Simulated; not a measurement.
# Lattice dynamics of Pa (I4/mmm, 1 atom in the cell), part 2 of 2

Wanted: phonon frequencies of Pa (I4/mmm, 1 atom in the cell) and what follows from them.

DFT PBEsol, scalar-relativistic, plane waves, PAW.

So far. Step 3 (Tight relaxation): The forces vanish by symmetry. The volume is held at 24.94 Å³/atom, so a pressure of -6.10 GPa remains at this level.

## Step 4: Response at finite wavevector

Stability and thermal properties need the whole zone. Linear response on a 4×4×4 q mesh gives force constants as far as a supercell of that size would.

input.yaml

```yaml
crystal:
  lattice:
    - [-1.974970937, 1.974970937, 1.5986182309]
    - [1.974970937, -1.974970937, 1.5986182309]
    - [1.974970937, 1.974970937, -1.5986182309]
  atoms:
    - { symbol: Pa, position: [0.0, 0.0, 0.0] }
kpoints:
  mp_grid: { grid: [16, 16, 16] }
hamiltonian:
  xc: pbesol
scf:
  occupations: { method: methfessel_paxton, width: 0.2 }
output:
  eigenvalues: true
phonons:
  method: dfpt
  qmesh: [4, 4, 4]
  temperatures: { t_max: 400, t_step: 50 }
  qpath:
    path:
      - [[0.0, 0.0, 0.0], [0.0, 0.0, 0.5], [-0.5, 0.5, 0.5], [0.0, 0.0, 0.0], [0.41379782, 0.41379782, -0.41379782]]
      - [[-0.41379782, 0.58620218, 0.41379782], [-0.5, 0.5, 0.5]]
      - [[0.0, 0.0, 0.5], [0.25, 0.25, 0.25], [0.0, 0.5, 0.0], [0.0, 0.0, 0.0]]
    npoints: 10
```

The run is started by

```console
$ dft run input.yaml --threads 8 --pin off --max-ram 16384MiB --backend cpu --events-out ev --progress --plain --runs-dir out
```

Numbers of over 12 decimals in the logs are rounded to 6 here.

Output:

```text
[...]
Crystal: 1 atoms, lattice volume = 24.942 Å³
Basis set: ecut = 420 eV, 513 PW (Γ), exchange–correlation on 48×48×48 points (8 copies of the dense FFT grid, shifted against one another)
Bands: 16, of which v1, the nominal top of the filled ones, is band 7 counted from 1 (6 counted from 0)
Symmetry: 16 space group operations
k-points: 349 of 4096
[...]
SCF iter   1: F=—  HF=-13466.855722 eV  |F-HF|=—  |Δ(HF+E_count)|=         —  Δρ=1.13e-2  dr2=1.21e-2  ethr=1.77e-3  ⟨swp⟩=5.3  Hψ=29694  notcnv=0
[...]
SCF iter   8: F=-13466.857382 eV  HF=-13466.857382 eV  |F-HF|=5.46e-12  |Δ(HF+E_count)|=  2.00e-11  S|Δr|=    0.00e0  Δρ=1.43e-7  dr2=1.78e-12  ethr=1.00e-12  ⟨swp⟩=7.3  Hψ=25875  notcnv=0
SCF 1 converged in 8 iterations: F = -13466.857382 eV  dr2 = 1.78e-12
[...]
NSCF: frozen V_eff on 349 k-points
[...]
DFPT response loops at q = (0, 0, 0) (fractional): preconditioner auto → Kerker (q_TF=auto, 2.448 Å⁻¹) (partly filled bands, converged f_vac=0.000); β = 1.00, the filter's whole step (`scf.mixing.beta` (0.50) is not read by the response loops under this deck's `scf.mixing.preconditioner`; to damp them name `kerker` or `kerker_dos`, under which they read `scf.mixing.beta`, and type it under 1.00, their step now; both keys bind the ground state too); Broyden in place of MSR1
[...]
SCF converged after 8 iterations
[...]
Free energy (F): -13466.857382 eV
[...]
Internal energy: -13466.857013 eV  (E = F + TS)
E sigma→0 (E₀):  -13466.857290 eV
Entropy (-TS):   -0.000368 eV (-0.368 meV/atom)
Fermi energy:    19.924579 eV
[...]
--- Band table (eV; the first three rows and the last of 349) ---
  k-point 0: bands = [... 3 lower, 3.8972, 15.2879, 19.5690, 19.5690, 19.6474, 20.5848, 21.7434, 21.7434, ... 5 higher]
  k-point 1: bands = [... 3 lower, 3.8649, 15.5148, 19.3727, 19.5625, 19.9033, 20.5999, 21.7335, 21.7397, ... 5 higher]
  k-point 2: bands = [... 3 lower, 3.7738, 16.0739, 19.2575, 19.5445, 20.2220, 20.6451, 21.7356, 21.7649, ... 5 higher]
  k-point 348: bands = [... 3 lower, 2.2703, 15.9067, 16.6576, 20.4627, 21.0357, 21.0357, 21.3562, 22.1469, ... 5 higher]
--- Phonons (Γ-DFPT): 2 representative perturbations + reference (Σ response iterations 4) ---
  ASR residual: 5.600e-5 → 0.000e0 eV/Å²; symmetrization residual: 3.579e-13 eV/Å²
  ASR residual per site (eV/Å²): 5.60e-5
  Γ frequencies (cm⁻¹): 0.00 0.00 0.00
--- Phonons (arbitrary-q DFPT): 13 irreducible q on the 4×4×4 mesh ---
  q = [0.0000, 0.0000, 0.0000] (star 1, of the zone-centre solve; hermiticity 2.37e-9, symmetrization 5.60e-9): -0.00 -0.00 0.00
  q = [0.0000, 0.0000, 0.2500] (star 4, 2 solved perturbations in 3336 linear systems a pass and spin channel, the states on 2176 of 4096 k-point pairs; hermiticity 8.37e-14, symmetrization 2.74e-13): 15.87 51.54 74.99
[...]
q = [0.0000, 0.2500, 0.0000] (star 8, 3 solved perturbations on 2176 of 4096 k-point pairs; hermiticity 7.74e-7, symmetrization 5.14e-14): 52.36 59.02 90.68
[...]
sum rule: each row above includes the acoustic sum rule's correction from the zone centre's row sums; it moved no ω² by more than (0.26 cm⁻¹)²
  mesh force constants: q→R imaginary residual 0.00e0; ASR residual 5.600e-5 → 0.000e0 eV/Å²; symmetrization residual 1.776e-15 eV/Å²
  interpolated dispersion: 83 rows × 3 modes
  density of states and harmonic sums: on the 28×28×24 q-mesh, interpolated from the force constants of a 4×4×4 supercell (no non-analytic term)
  largest difference from the sums on the solved wave vectors: F 1.49e-3 eV, S 7.75e-6 and C_V 4.03e-6 eV/K
  zero-point energy: 0.014622 eV/cell   skipped modes (ω ≤ 0): 3   left out of the sums: 5.31e-5 of the cell's modes: C_V's classical limit lies that fraction below 3 k_B per atom; for a crystal, a wire or a layer, F and S can be off by more, and a phonons.interpolated_qmesh denser along its periods is the remedy for the sampling
```

Elapsed: 1.7 min, on 8 threads of Intel Xeon 6975P-C (Granite Rapids), shared host; peak memory 4.1 GiB; 12 min of CPU time.

This step gave:

```yaml
sum_rule_residual_before_enforcement: 5.60e-5 eV/Å²
lowest_frequency_on_the_path: 0 cm⁻¹
highest_frequency_on_the_path_or_at_a_solved_wavevector: 119.2 cm⁻¹
mean_frequency: 78.6 cm⁻¹
debye_temperature_second_moment: 151 K
logarithmic_mean_frequency: 74.9 cm⁻¹
lowest_mode_on_the_q_mesh_acoustic_modes_at_gamma_apart: 5.66 cm⁻¹
zero_point_energy_per_atom: 14.62 meV
heat_capacity_at_300_k: 24.63 J/(mol atoms K)
vibrational_entropy_at_300_k: 50.62 J/(mol atoms K)
```

Frequencies (cm⁻¹) solved at each irreducible wavevector; negative means imaginary. Frequencies by wavevector, by row:

```tsv
q in reciprocal lattice units	star	mode 1	mode 2	mode 3
0 0 0	1	0	0	0
0 0 0.25	4	15.9	51.5	75
0 0 -0.5	2	5.7	67.6	92.9
0 0.25 0	8	52.4	59	90.7
0 0.25 0.25	16	57.4	86	100
0 -0.5 0	4	60.1	66.5	119.2
0 -0.5 0.25	8	67.9	87.9	113.7
0.25 0.25 0.25	2	83.4	83.4	117.4
0.25 0.25 -0.25	2	87.2	87.2	109
0.25 -0.5 -0.5	8	82.8	88.7	108.2
0.25 -0.25 0.25	4	58.5	72.4	85.1
0.25 -0.25 -0.5	4	71.6	80	80.6
-0.5 -0.5 -0.5	1	81.9	85.1	85.1
```

Interpolated from a 4×4×4 q mesh. The phonon branches at the labelled points (cm⁻¹):

```tsv
point	branch 1	branch 2	branch 3
Γ	0	0	0
halfway	16	52	75
X	6	68	93
halfway	72	80	81
M	82	85	85
halfway	58	72	85
Γ	0	0	0
halfway	78	78	102
Z	90	90	100
jump to Z0	90	90	100
halfway	87	87	88
M	82	85	85
jump to X	6	68	93
halfway	51	96	96
P	83	83	117
halfway	75	76	117
N	60	66	119
halfway	52	59	91
Γ	0	0	0
```

The phonon branches as a text plot (rows in cm⁻¹; labels by their first letter):

```
    117 |                                *         ********
    112 |                               * *       *
    107 |                              *                   *
    102 |                             *    *     *          *
     97 |                                *     ***
     92 |     ***                    *  * *** *   *
     87 |        **   *******          *    **  *  *
     82 |    *     ********                  * *    **
     77 |   *       *    * * *      * *            *  *      *
     72 |        ***      * *                     *    *
     67 |     ***          *  *      *        *        *****
     62 |  *                 *                          ***** *
     57 |    *              *      *             *          *
     52 |   *     *                 *                        *
     47 |                    ***                             *
     42 |  *                                    *             **
     37 | *      *            *    *                          *
     32 |                      *  *            *
     27 |                       *                              *
     22 | *                    *                               **
     17 |* ***  *               * *                             *
     12 |*    *                               *                 *
      7 | *    *                *
      2 |*                       *
         Γ      X      M         Γ        Z|M|X    P    N       Γ
```

The phonon density of states has structure finer than the step of the table below, so its rows give means over 5 cm⁻¹, whole bins alone (the curve runs from 0.5 to 120 cm⁻¹). Peaks (cm⁻¹: height): 67.5: 0.0680, 85.5: 0.0813, 114.5: 0.0552.

Tetrahedra on a 28×28×24 mesh, mean over bins of 1 cm-1. Interpolated from a 4×4×4 q mesh. The phonon density of states by wavenumber; means over each step:

```tsv
wavenumber (cm⁻¹)	phonon density of states (1/cm⁻¹/cell)
5	1.1e-4
10	7.0e-4
15	0.00216
20	0.00389
25	0.00503
30	0.00636
35	0.00798
40	0.00996
45	0.0125
50	0.0160
55	0.0213
60	0.0328
65	0.0513
70	0.0572
75	0.0490
80	0.0526
85	0.0728
90	0.0613
95	0.0295
100	0.0163
105	0.0186
110	0.0250
115	0.0429
```

Second derivatives of the energy by pair, one row for each kind of neighbour of each atom listed. Each entry sums the pair over the periodic images of the supercell that the q mesh stands for, and in a polar crystal it holds the long-range dipole part too. Force constants by pair, by row:

```tsv
atom	neighbour	distance (Å)	third of the trace (eV/Å²)	along the pair's line (eV/Å²)
Pa1	itself	0	5.648	–
Pa1	Pa	3.197	-0.8112	-1.628
Pa1	Pa	3.218	-0.39	-1.163
Pa1	Pa	3.95	-0.0372	-0.3551
Pa1	Pa	5.082	-0.018	-0.0648
Pa1	Pa	5.55	0.0345	0.0982
Pa1	Pa	5.586	0.0205	0.0549
Pa1	Pa	6.394	-0.1758	-0.3305
Pa1	Pa	6.436	-0.1622	-0.4251
```

Harmonic thermodynamic functions per atom, from the density of states. Interpolated from a 4×4×4 q mesh. Thermodynamic functions, by row:

```tsv
T (K)	F_vib (meV/atom)	S (J/mol-atom/K)	C_V (J/mol-atom/K)
0	14.62	0	0
50	12.75	10.68	16.48
100	3.41	24.44	22.31
200	-31.21	40.71	24.24
300	-78.87	50.62	24.63
400	-135.2	57.73	24.76
```

Harmonic mean-square displacement, third of the trace. Interpolated from a 4×4×4 q mesh. Mean square displacements, by row:

```tsv
T (K)	Pa1 U_eq (Å²)
0	0.00105
100	0.00287
300	0.00816
600	0.01624
```

Symmetry leaves 13 wavevectors to solve. The lowest mode among them, the acoustic zeros apart, lies at q = (0, 0, -0.5) and is real, 5.7 cm⁻¹.

## Step 5: Results

```
space group after relaxation (within 0.01 Å)            : I4/mmm
volume per atom                                         : 24.9 Å³
electronic character                                    : no gap on this mesh
lowest mode on the q mesh (acoustic modes at Γ apart)   : 5.7 cm⁻¹
highest frequency on the path or at a solved wavevector : 119 cm⁻¹
zero-point energy per atom                              : 14.6 meV
heat capacity at 300 K                                  : 24.6 J/(mol atoms K)
vibrational entropy at 300 K                            : 50.6 J/(mol atoms K)
Debye temperature (second moment)                       : 151 K
imaginary modes on the 4×4×4 q mesh                     : none
```

What this shows: The structure is a minimum as far as tested: no mode is imaginary at the 13 irreducible wavevectors of the 4×4×4 mesh, and the softest away from the acoustic zeros lies at 6 cm⁻¹. The volume was held at that of the database entry and not relaxed, so the modes belong to a cell under -6.10 GPa at this level. With no gap, or one that is small against the smearing, the frequencies hang on the k mesh and the smearing, most of all near Kohn anomalies. Spin-orbit coupling is left out, which can matter for the heavy elements here. These are harmonic frequencies at zero temperature: anharmonic shifts, linewidths and thermal expansion are left out.

[Logs are printed without paths, hosts, clocks, repeated set-up lines and the standing remarks that a program may print on its own settings, such as how far it seeks lower states.]

[Hosts, paths, dates, database ids (printed as entryN), source tags and the programs' standing remarks are cut or masked in the printed files.]
